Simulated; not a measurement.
## Screening in CaTiO3 (Perovskite)

How strongly does CaTiO3 (Perovskite) screen? Routes: perturbation theory, a sum over states and the RPA step of G0W0.

Method: linear response on LDA, plane waves, PAW.

## Step 1: The structure

Symmetry: Pnma, No. 62, orthorhombic system. The conventional cell has a = 5.440 Å, b = 7.639 Å, c = 5.380 Å, α = 90.00°, β = 90.00°, γ = 90.00°. Nearest to Ca lie 10 O at 2.36 to 3.05 Å. Ti has 6 O at 1.95 to 1.96 Å nearest. Nearest to O lie 2 Ti at 1.95 Å and 4 Ca at 2.36 to 3.05 Å. Nearest to O lie 2 Ti at 1.96 Å and 3 Ca at 2.38 to 2.66 Å. Farther neighbours and most contacts between anions are not listed.

The cell and positions come from the Crystallography Open Database and are kept as given unless a step says otherwise. The default PAW set here is soft_2. Its files were made with PBE.

## Step 2: Response to a homogeneous field

The response to a uniform field gives ε∞, a yardstick for the screening that GW builds on its mesh.

This step: dielectric response by perturbation theory, LDA, plane waves, PAW.

Input file input.yaml:

```yaml
crystal:
  lattice:
    - [5.44, 0.0, 0.0]
    - [0.0, 7.639, 0.0]
    - [0.0, 0.0, 5.38]
  atoms:
    - { symbol: Ca, position: [0.0356, 0.25, 0.00648] }
    - { symbol: Ca, position: [0.9644, 0.75, 0.99352] }
    - { symbol: Ca, position: [0.4644, 0.75, 0.50648] }
    - { symbol: Ca, position: [0.5356, 0.25, 0.49352] }
    - { symbol: Ti, position: [0.5, 0.0, 0.0] }
    - { symbol: Ti, position: [0.5, 0.5, 0.0] }
    - { symbol: Ti, position: [0.0, 0.0, 0.5] }
    - { symbol: Ti, position: [0.0, 0.5, 0.5] }
    - { symbol: O, position: [0.9839, 0.25, 0.5711] }
    - { symbol: O, position: [0.0161, 0.75, 0.4289] }
    - { symbol: O, position: [0.5161, 0.75, 0.0711] }
    - { symbol: O, position: [0.4839, 0.25, 0.9289] }
    - { symbol: O, position: [0.2888, 0.0373, 0.2897] }
    - { symbol: O, position: [0.7112, 0.5373, 0.7103] }
    - { symbol: O, position: [0.2112, 0.9627, 0.7897] }
    - { symbol: O, position: [0.7888, 0.4627, 0.2103] }
    - { symbol: O, position: [0.7112, 0.9627, 0.7103] }
    - { symbol: O, position: [0.2888, 0.4627, 0.2897] }
    - { symbol: O, position: [0.7888, 0.0373, 0.2103] }
    - { symbol: O, position: [0.2112, 0.5373, 0.7897] }
kpoints:
  mp_grid: { grid: [4, 4, 4] }
hamiltonian:
  xc: lda
scf:
  occupations: { method: fixed }
dielectric: {}
```

Run with:

```bash
$ dft run input.yaml --threads 8 --pin off --max-ram 55296MiB --backend cuda --events-out ev --progress --plain --runs-dir out --devices 1 --max-vram 24GiB
```

Numbers of over 12 decimals in the logs are rounded to 6 here.

What it wrote:

```text
GPUs: using 1 of 1 available (devices: 1).
Engine: dft, x86_64-unknown-linux-gnu
Pseudopotentials: kind: paw
Pseudopotential: Ca, paw, valence charge 10, recommended cutoff 420 eV (normal), Ca.paw
Pseudopotential: Ti, paw, valence charge 12, recommended cutoff 420 eV (normal), Ti.paw
Pseudopotential: O, paw, valence charge 6, recommended cutoff 420 eV (normal), O.paw
Functional definition: SPW92
  exchange = slater_x
  correlation = pw_c
device memory: the entry about to start is reckoned to put 11.5 GiB on a device that reports 78.6 GiB free (of which the cap on the GPU budget leaves the run 24.0 GiB)
GPU FFT provider: cuFFT
GPU libraries: cuBLAS 13.8.2, cuFFT 12.4.0, cuSOLVER 12.3.4
Crystal: 20 atoms, lattice volume = 223.572 Å³
Basis set: ecut = 420 eV, 4351 PW (Γ), exchange–correlation on 80×108×72 points (8 copies of the dense FFT grid, shifted against one another)
Bands: 100, of which v1, the nominal top of the filled ones, is band 80 counted from 1 (79 counted from 0)
Symmetry: 8 space group operations
k-points: 36 of 64 (irreducible under 1 space group operation, time reversal used)
Non-local potential: Ca, projectors of the file, l = 0: 3, l = 1: 2, l = 2: 2
Non-local potential: Ti, projectors of the file, l = 0: 3, l = 1: 2, l = 2: 3, l = 3: 1
Non-local potential: O, projectors of the file, l = 0: 2, l = 1: 2, l = 2: 1
PAW form: soft (Blöchl's): semilocal exchange-correlation on the pseudo side does not see the compensation charge
PAW frozen core: Ca, regenerated for the run's functional, and the local potential with it (the file was generated under x = pbe(κ = 0.804, μ = 0.219515), c = pbe(β = 0.066725))
PAW frozen core: Ti, regenerated for the run's functional, and the local potential with it (the file was generated under x = pbe(κ = 0.804, μ = 0.219515), c = pbe(β = 0.066725))
PAW frozen core: O, regenerated for the run's functional, and the local potential with it (the file was generated under x = pbe(κ = 0.804, μ = 0.219515), c = pbe(β = 0.066725))
PAW one-centre angular grid: Ca, 110 points (default); XC on 64 Gauss nodes
PAW one-centre angular grid: Ti, 590 points (default); XC on 64 Gauss nodes
PAW one-centre angular grid: O, 110 points (default); XC on 64 Gauss nodes
Initial density: superposition of atomic densities (neutral atoms: chi_scale 0, normalization atom), corrected by the library's trained network
Initial wavefunctions: pseudopotential atomic-orbital guess
GPU buffer pool allocated for 77760 grid points (all kernels)
GPU transforms: local potential and band sums: pruned to the plane-wave sphere, on 40×54×36
Functional: x = slater, c = lda
SCF iter   1: F=—  HF=-23590.741199 eV  |F-HF|=—  |Δ(HF+E_count)|=         —  Δρ=2.03e-2  dr2=8.75e-1  ethr=1.77e-3  ⟨swp⟩=4.2  Hψ=12623  notcnv=0  defer=583
preconditioner: auto → Resta (q_TF=auto, 2.580 Å⁻¹)  ε∞=5.5  [insulator: Δε(μ)=2.080 eV  Ē_g=12.836 eV  n_scr=58 (ndim 8)  ℏωp=27.2 eV  f_vac=0.000  ε∞_Penn≈5.5]
SCF iter   2: F=—  HF=-23590.590190 eV  |F-HF|=—  |Δ(HF+E_count)|=   1.51e-1  Δρ=1.05e-2  dr2=1.94e-1  ethr=5.47e-4  ⟨swp⟩=2.0  Hψ=5618  notcnv=0  defer=574
SCF iter   3: F=—  HF=-23590.553006 eV  |F-HF|=—  |Δ(HF+E_count)|=   3.72e-2  Δρ=3.19e-3  dr2=1.64e-2  ethr=1.21e-4  ⟨swp⟩=2.0  Hψ=4510  notcnv=0  defer=580
SCF iter   4: F=—  HF=-23590.548840 eV  |F-HF|=—  |Δ(HF+E_count)|=   4.17e-3  Δρ=8.08e-4  dr2=1.03e-3  ethr=1.03e-5  ⟨swp⟩=2.4  Hψ=5038  notcnv=0  defer=640
SCF iter   5: F=—  HF=-23590.548431 eV  |F-HF|=—  |Δ(HF+E_count)|=   4.09e-4  Δρ=1.17e-4  dr2=2.59e-5  ethr=6.41e-7  ⟨swp⟩=2.4  Hψ=5162  notcnv=0  defer=527
SCF iter   6: F=—  HF=-23590.548444 eV  |F-HF|=—  |Δ(HF+E_count)|=   1.33e-5  Δρ=6.91e-5  dr2=8.85e-6  ethr=1.62e-8  ⟨swp⟩=2.0  Hψ=4805  notcnv=0  defer=522
SCF iter   7: F=—  HF=-23590.548443 eV  |F-HF|=—  |Δ(HF+E_count)|=   1.30e-6  Δρ=2.78e-5  dr2=1.46e-6  ethr=5.53e-9  ⟨swp⟩=2.0  Hψ=4788  notcnv=0  defer=522
SCF iter   8: F=—  HF=-23590.548443 eV  |F-HF|=—  |Δ(HF+E_count)|=   2.30e-7  Δρ=5.15e-6  dr2=6.41e-8  ethr=9.16e-10  ⟨swp⟩=2.0  Hψ=4362  notcnv=0  defer=522
SCF iter   9: F=—  HF=-23590.548443 eV  |F-HF|=—  |Δ(HF+E_count)|=   3.29e-9  Δρ=9.30e-7  dr2=2.00e-9  ethr=4.01e-11  ⟨swp⟩=2.0  Hψ=4334  notcnv=0  defer=522
SCF iter  10: F=—  HF=-23590.548443 eV  |F-HF|=—  |Δ(HF+E_count)|=  1.09e-11  Δρ=1.82e-7  dr2=1.01e-10  ethr=1.25e-12  ⟨swp⟩=2.1  Hψ=5168  notcnv=0  defer=522
SCF iter  11: F=-23590.548443 eV  HF=-23590.548443 eV  |F-HF|=1.82e-11  |Δ(HF+E_count)|=  7.28e-12  Δρ=7.23e-8  dr2=1.06e-11  ethr=1.00e-12  ⟨swp⟩=12.8  Hψ=14623  notcnv=0
SCF 1 converged in 11 iterations: F = -23590.548443 eV  dr2 = 1.06e-11
  greatest PAW one-centre occupation: 0.999 electrons in one spin orbital (limit 2), on the Ti atom at site 7 (counted from 0), in its partial waves of l = 0
the response reads at least the filled bands of the reference SCF and the lowest empty band at each k-point, and that SCF's band table does not vouch for those bands. The notice of the band table in this run's record says why
device memory: the entry about to start is reckoned to put 0.1 GiB (of the 0.4 GiB reckoned in all, the device holds 0.3 GiB already) on a device that reports 78.3 GiB free (of which the cap on the GPU budget leaves the run 23.8 GiB)
device memory: the entry about to start is reckoned to put 7.5 GiB (of the 7.8 GiB reckoned in all, the device holds 0.3 GiB already) on a device that reports 78.2 GiB free (of which the cap on the GPU budget leaves the run 23.8 GiB)
DFPT response loops at Γ: preconditioner auto → Resta (q_TF=auto, 2.580 Å⁻¹)  ε∞=5.1 (no band partly filled); β = 1.00, the filter's whole step (`scf.mixing.beta` (0.50) is not read by the response loops at its default; to damp them type it under 1.00, their step now; it binds the ground state too); Broyden in place of MSR1
── the response to a field inside a basis, on 8×6×8 k-points: an SCF that follows is theirs, and a resumed run solves both again ──
device memory: the entry about to start is reckoned to put 1.2 GiB on a device that reports 78.0 GiB free (of which the cap on the GPU budget leaves the run 23.7 GiB)
GPU FFT provider: cuFFT
GPU libraries: cuBLAS 13.8.2, cuFFT 12.4.0, cuSOLVER 12.3.4
Bands: 81, of which v1, the nominal top of the filled ones, is band 80 counted from 1 (79 counted from 0)
k-points: 48 of 384
Initial density: handed on by an earlier stage of this run
Initial wavefunctions: pseudopotential atomic-orbital guess (no wavefunctions were taken with the density)
GPU buffer pool allocated for 77760 grid points (all kernels)
GPU transforms: band sums: pruned to the plane-wave sphere, on 40×54×36
Eigensolver: Dense (48 Hₖ)
SCF iter   1: F=—  HF=-23590.362902 eV  |F-HF|=—  |Δ(HF+E_count)|=         —  Δρ=4.34e-4  dr2=1.01e-4  ethr=1.00e-1
preconditioner: auto → Resta (q_TF=auto, 2.580 Å⁻¹)  ε∞=7.1  [insulator: Δε(μ)=2.409 eV  Ē_g=10.985 eV  n_scr=58 (ndim 8)  ℏωp=27.2 eV  f_vac=0.000  ε∞_Penn≈7.1]
SCF iter   2: F=—  HF=-23590.362887 eV  |F-HF|=—  |Δ(HF+E_count)|=   1.54e-5  Δρ=2.05e-4  dr2=3.56e-5  ethr=6.30e-8
SCF iter   3: F=—  HF=-23590.362885 eV  |F-HF|=—  |Δ(HF+E_count)|=   1.67e-6  Δρ=9.97e-5  dr2=1.02e-5  ethr=2.22e-8
SCF iter   4: F=—  HF=-23590.362883 eV  |F-HF|=—  |Δ(HF+E_count)|=   1.68e-6  Δρ=1.97e-5  dr2=6.95e-7  ethr=6.36e-9
SCF iter   5: F=-23590.362883 eV  HF=-23590.362883 eV  |F-HF|=5.31e-8  |Δ(HF+E_count)|=   9.69e-8  Δρ=6.70e-6  dr2=8.64e-8  ethr=4.34e-10
SCF 1 converged in 5 iterations: F = -23590.362883 eV  dr2 = 8.64e-8
  greatest PAW one-centre occupation: 0.999 electrons in one spin orbital (limit 2), on the Ti atom at site 5 (counted from 0), in its partial waves of l = 0
device memory: the entry about to start is reckoned to put 0.1 GiB (of the 0.5 GiB reckoned in all, the device holds 0.5 GiB already) on a device that reports 77.4 GiB free (of which the cap on the GPU budget leaves the run 23.3 GiB)
device memory: the entry about to start is reckoned to put 8.7 GiB (of the 8.8 GiB reckoned in all, the device holds 0.1 GiB already) on a device that reports 77.7 GiB free (of which the cap on the GPU budget leaves the run 23.4 GiB)
DFPT response loops at Γ: preconditioner auto → Resta (q_TF=auto, 2.580 Å⁻¹)  ε∞=5.0 (no band partly filled); β = 1.00, the filter's whole step (`scf.mixing.beta` (0.50) is not read by the response loops at its default; to damp them type it under 1.00, their step now; it binds the ground state too); Broyden in place of MSR1
SCF converged after 11 iterations
Free energy (F): -23590.548443 eV
Harris-Foulkes:  -23590.548443 eV  (|F-HF|=1.82e-11)
Internal energy: -23590.548443 eV  (E = F + TS)
E sigma→0 (E₀):  -23590.548443 eV
Fermi energy:    8.668638 eV
--- Per-component energies (eV) ---
  E_band       = -1101.409916
  E_kinetic    = 4299.420077
  E_local      = -9485.330559  (includes V_loc(G=0)·N_el)
  E_nonlocal   = 889.202019
  E_hartree    = 3435.714527
  E_xc         = -1810.910469
  E_vxc        = -2302.936088  (∫ρ·V_xc dr)
  E_paw        = -9014.478803  (= ΣΔE_a)
  E_vpaw       = -1373.224821  (= ΣTr[D̂ρ^β])
  E_aug_tail   = 0.030552  (compensation charges beyond the density's cutoff)
  E_ewald      = -11907.795309
  E_core_change = 3.599522  (= ΣΔE_core)
  E_smearing   = -0.000000  (= −TS)
  E_closure    = -0.000000  (closes the sum)
  Σ components = -23590.548443   (vs F -23590.548443, Δ=0.00e0)
--- Band table (eV; the first three rows and the last of 36) ---
  k-point 0: bands = [... 76 lower, 8.5840, 8.6154, 8.6402, 8.6686, 11.0059, 11.0128, 11.0941, 11.2327, ... 16 higher]
  k-point 1: bands = [... 76 lower, 8.4747, 8.5102, 8.5127, 8.5842, 11.3227, 11.3657, 11.5284, 11.6444, ... 16 higher]
  k-point 2: bands = [... 76 lower, 8.2440, 8.2440, 8.3980, 8.3980, 11.9635, 11.9635, 11.9993, 11.9993, ... 16 higher]
  k-point 35: bands = [... 76 lower, 8.3351, 8.3351, 8.3351, 8.3351, 11.9967, 11.9967, 11.9967, 11.9967, ... 16 higher]
--- Dielectric response (ions clamped): 3 representative field directions + reference, inside a basis on a mesh of 384 k-points (Σ response iterations 15) ---
  ε∞ (high-frequency dielectric tensor):
        6.387110     0.000000     0.000000
        0.000000     6.347900     0.000000
        0.000000     0.000000     6.318833
  Born effective charges Z* (e; rows j = field, columns β = displacement):
    site 0:
         2.43875   -0.00000   -0.18314
         0.00000    2.43699    0.00000
        -0.15158   -0.00000    2.48582
    site 1:
         2.43875   -0.00000   -0.18314
         0.00000    2.43699    0.00000
        -0.15158   -0.00000    2.48582
    site 2:
         2.43875   -0.00000    0.18314
         0.00000    2.43699    0.00000
         0.15158   -0.00000    2.48582
    site 3:
         2.43875   -0.00000    0.18314
         0.00000    2.43699    0.00000
         0.15158   -0.00000    2.48582
    site 4:
         7.06373   -0.04231   -0.47675
        -0.16361    7.08075   -0.65563
         0.61631    0.78462    6.99149
    site 5:
         7.06373    0.04231   -0.47675
         0.16361    7.08075    0.65563
         0.61631   -0.78462    6.99149
    site 6:
         7.06373   -0.04231    0.47675
        -0.16361    7.08075    0.65563
        -0.61631   -0.78462    6.99149
    site 7:
         7.06373    0.04231    0.47675
         0.16361    7.08075   -0.65563
        -0.61631    0.78462    6.99149
    site 8:
        -1.89282   -0.00000   -0.13854
         0.00000   -5.55470    0.00000
         0.03618   -0.00000   -2.07337
    site 9:
        -1.89282   -0.00000   -0.13854
         0.00000   -5.55470    0.00000
         0.03618   -0.00000   -2.07337
    site 10:
        -1.89282   -0.00000    0.13854
         0.00000   -5.55470    0.00000
        -0.03618   -0.00000   -2.07337
    site 11:
        -1.89282   -0.00000    0.13854
         0.00000   -5.55470    0.00000
        -0.03618   -0.00000   -2.07337
    site 12:
        -3.80483   -0.06691    1.78598
[...]
site 13:
[...]
site 14:
[...]
site 15:
[...]
site 16:
        -3.80483   -0.06691    1.78598
        -0.08326   -1.98152   -0.00709
         1.73261   -0.00008   -3.70197
    site 17:
        -3.80483    0.06691    1.78598
         0.08326   -1.98152    0.00709
         1.73261    0.00008   -3.70197
    site 18:
        -3.80483   -0.06691   -1.78598
        -0.08326   -1.98152    0.00709
        -1.73261    0.00008   -3.70197
    site 19:
        -3.80483    0.06691   -1.78598
         0.08326   -1.98152   -0.00709
        -1.73261   -0.00008   -3.70197
  Z* charge neutrality: 1.304e-2 e pre-enforcement
  solved inside a basis spanned on kpoints, on 8×6×8 k-points, taken by the longest dipole's decay: ε∞ is read to err by 2.0e-2, Z* by 8.0e-2 e (field_mesh: kpoints solves on kpoints); Z* is corrected for what the basis lacks
```

It took 25 s on 1 × NVIDIA H100 80GB HBM3 with 8 threads of AMD EPYC 7R13 (Zen 3), shared host; peak memory 5.2 GiB; 1.9 min of CPU time.

Numbers from this step:

| Property | Result |
| --- | --- |
| stated error of ε∞ | 0.02 |

One over ε∞ averages 0.16, under the quarter of exact exchange in PBE0, which by this rule of thumb may open the gap too far.

High-frequency dielectric tensor:

```
6.39 0.00 0.00
0.00 6.35 0.00
0.00 0.00 6.32
```

Born effective charge (e), principal values of the symmetric part by kind of site:

| atom | atoms with these values | low | middle | high | mean |
| --- | --- | --- | --- | --- | --- |
| Ca1 | 4 | 2.29 | 2.44 | 2.63 | 2.45 |
| Ti5 | 4 | 6.88 | 7.08 | 7.18 | 7.05 |
| O9 | 4 | -5.55 | -2.09 | -1.88 | -3.17 |
| O13 | 8 | -5.51 | -2.04 | -1.93 | -3.16 |

In full for Ti5:

```
 7.06 -0.04 -0.48
-0.16  7.08 -0.66
 0.62  0.78  6.99
```

## Step 3: Independent-particle spectrum

The independent-particle spectrum shows where the oscillator strength lies, before excitons and local fields.

This step: independent-particle optics on LDA, plane waves, PAW.

Changes to input.yaml since step 2:

```diff
@@ -32,2 +32,4 @@
   occupations: { method: fixed }
-dielectric: {}
+  n_extra_bands: 153
+output:
+  optics: { e_range: [0, 25], de: 0.1, sigma: 0.2 }
```

What it wrote:

```text
[...]
GPUs: using 1 of 1 available (devices: 1).
[...]
concurrent solve slots: 7 of 8 are kept, ahead of what memory takes: no pass of the eigensolver takes more rounds on 7
[...]
GPU FFT provider: cuFFT
GPU libraries: cuBLAS 13.8.2, cuFFT 12.4.0, cuSOLVER 12.3.4
Crystal: 20 atoms, lattice volume = 223.572 Å³
Basis set: ecut = 420 eV, 4351 PW (Γ)
Bands: 233, of which v1, the nominal top of the filled ones, is band 80 counted from 1 (79 counted from 0)
Symmetry: 8 space group operations
[...]
k-points: 27 of 64
[...]
GPU buffer pool allocated for 77760 grid points (all kernels)
[...]
SCF iter   1: F=—  HF=-23590.741864 eV  |F-HF|=—  |Δ(HF+E_count)|=         —  Δρ=2.03e-2  dr2=8.76e-1  ethr=1.77e-3  ⟨swp⟩=4.0  Hψ=23136  notcnv=0  defer=4010
[...]
SCF iter  11: F=-23590.548434 eV  HF=-23590.548434 eV  |F-HF|=7.28e-12  |Δ(HF+E_count)|=  6.55e-11  Δρ=3.08e-8  dr2=1.98e-12  ethr=1.00e-12  ⟨swp⟩=12.5  Hψ=46395  notcnv=0
SCF 1 converged in 11 iterations: F = -23590.548434 eV  dr2 = 1.98e-12
[...]
Optics k sum: 0 of 27 k-points
Optics k sum: 2 of 27 k-points
[...]
Optics k sum: 27 of 27 k-points
[...]
SCF converged after 11 iterations
Free energy (F): -23590.548434 eV
[...]
Internal energy: -23590.548434 eV  (E = F + TS)
E sigma→0 (E₀):  -23590.548434 eV
Fermi energy:    8.668639 eV
[...]
--- Band table (eV; the first three rows and the last of 27) ---
  k-point 0: bands = [... 76 lower, 8.5840, 8.6154, 8.6402, 8.6686, 11.0059, 11.0128, 11.0941, 11.2327, ... 149 higher]
  k-point 1: bands = [... 76 lower, 8.4747, 8.5102, 8.5127, 8.5842, 11.3227, 11.3657, 11.5284, 11.6444, ... 149 higher]
  k-point 2: bands = [... 76 lower, 8.2440, 8.2440, 8.3980, 8.3980, 11.9635, 11.9635, 11.9993, 11.9993, ... 149 higher]
  k-point 26: bands = [... 76 lower, 8.3351, 8.3351, 8.3351, 8.3351, 11.9967, 11.9967, 11.9967, 11.9967, ... 149 higher]
```

It took 43 s on 1 × NVIDIA H100 80GB HBM3 with 8 threads; peak memory 6.1 GiB.

This step gave:

```yaml
eps_infinity_without_local_fields_xx_yy_zz: 6.593, 6.565, 6.566
electrons_in_the_f_sum_xx_yy_zz: 101.9, 101.9, 102.0
bands_in_the_explicit_sum_the_static_value_is_completed_to_all_bands: 233
```

The sum gives ε∞ = 6.59 and 6.57 without local fields.

The ε₂ has structure finer than the step of the table below, so its rows give means over 1 eV, whole bins alone (the curve runs from 0 to 25 eV). Peaks (eV: height): xx 4.4: 9.65, 8.0: 6.18, 19.3: 2.27; yy 4.4: 10.5, 8.1: 6.32, 19.3: 2.31; zz 4.3: 9.54, 8.0: 6.55, 19.4: 2.30.

Independent particles, no local fields, Gaussian width 0.2 eV. Table of ε₂ by photon energy; means over each step:

| photon energy (eV) | xx | yy | zz |
| --- | --- | --- | --- |
| 1 | 0 | 0 | 0 |
| 2 | 0.138 | 0.119 | 0.116 |
| 3 | 4.11 | 3.79 | 3.86 |
| 4 | 7.75 | 7.92 | 7.72 |
| 5 | 5.38 | 5.48 | 5.27 |
| 6 | 3.78 | 3.70 | 3.85 |
| 7 | 4.54 | 4.27 | 4.39 |
| 8 | 5.68 | 5.61 | 6.02 |
| 9 | 4.18 | 4.78 | 4.46 |
| 10 | 2.96 | 2.97 | 2.81 |
| 11 | 2.16 | 2.42 | 2.46 |
| 12 | 1.09 | 1.10 | 1.26 |
| 13 | 0.778 | 0.620 | 0.803 |
| 14 | 0.794 | 0.701 | 0.788 |
| 15 | 0.748 | 0.827 | 0.753 |
| 16 | 0.885 | 0.974 | 0.870 |
| 17 | 1.36 | 1.28 | 1.29 |
| 18 | 1.32 | 1.31 | 1.37 |
| 19 | 1.96 | 1.91 | 1.90 |
| 20 | 2.00 | 1.87 | 1.81 |
| 21 | 1.38 | 1.40 | 1.36 |
| 22 | 0.870 | 0.943 | 0.938 |
| 23 | 0.915 | 1.00 | 0.967 |
| 24 | 0.796 | 0.775 | 0.852 |

(Part 1 of 2 ends here.)

[Paths, hosts, dates, memory and timing lines, banners, echoed tables and standing remarks are left out of the program output.]

[Logs are printed without paths, hosts, clocks, repeated set-up lines and the standing remarks that a program may print on its own settings, such as how far it seeks lower states.]

[Runs of the session that timed out or met a known fault of the program may be left out.]

[Cells called generated may have been cut or substituted from an entry of the Crystallography Open Database or the Materials Project.]

[Hosts, paths, dates, database ids (printed as entryN), source tags and the programs' standing remarks are cut or masked in the printed files.]
